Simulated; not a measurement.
Records of electronic-structure calculations.

## BiPd (P6_3/mmc): electron–phonon coupling and resistivity

Symmetry: P6_3/mmc, No. 194, hexagonal system. Conventional cell: a = 4.258 Å, b = 4.258 Å, c = 5.625 Å, α = 90.00°, β = 90.00°, γ = 120.00°. Nearest to Bi lie 6 Pd at 2.83 Å. Nearest to Pd lie 2 Pd at 2.81 Å and 6 Bi at 2.83 Å. Farther neighbours are not listed.

- method: DFT PBEsol, scalar-relativistic, plane waves, PAW
- program: unnamed code
- settings of one run: cutoff 420 eV, 9×9×6 k-mesh, Methfessel-Paxton occupations, smearing width 0.2 eV, 12×12×8 scattering mesh, 3×3×2 q-mesh
- cost: 7 runs, 21 min in all on 8 threads of Arm Neoverse V2, shared host (the runs of this entry)
- notes: The program’s warnings: phonon interpolation lacks quadrupole term. The resistivity is not converged: the component that moves most changes by 29 % between the two finest meshes at 300 K. No spin–orbit coupling, which matters for Bi. In the run quoted no mode is imaginary at the wavevectors of the 3×3×2 mesh; wavevectors off that mesh are interpolated. Only scattering by harmonic phonons counts; impurities, grain boundaries and thermal expansion are left out.
- run: PBEsol, q 3×3×2, k 9×9×6, scattering 12×12×8
- coupling constant λ: 0.484
- log mean phonon energy ħω_log: 8.11 meV
- states at the Fermi level: 0.982 states/eV/spin/cell
- resistivity at 300 K: 11.5, 11.5, 13.6 μΩ cm (xx, yy, zz)
- Drude plasma energy: 7.05, 7.05, 6.6 eV (xx, yy, zz)
- resistivity times mean free path: 9.81, 9.81, 10.4 × 10⁻¹⁶ Ω m² (xx, yy, zz)
- Hall coefficient at 300 K: -8.3, -8.3, -18 (field along x, y, z) × 10⁻¹¹ m³/C
- change between its two finest scattering meshes: λ 15 %, resistivity at 300 K 29 %
- time of that run: 11 min

On the last rung that gave a resistivity at the base settings (q 3×3×2, k 9×9×6, scattering 12×12×8), BiPd (P6_3/mmc) has λ = 0.48 and a phonon-limited resistivity of 12.2 μΩ cm at 300 K.

[Hosts, paths, dates, database ids (printed as entryN), source tags and the programs' standing remarks are cut or masked in the printed files.]
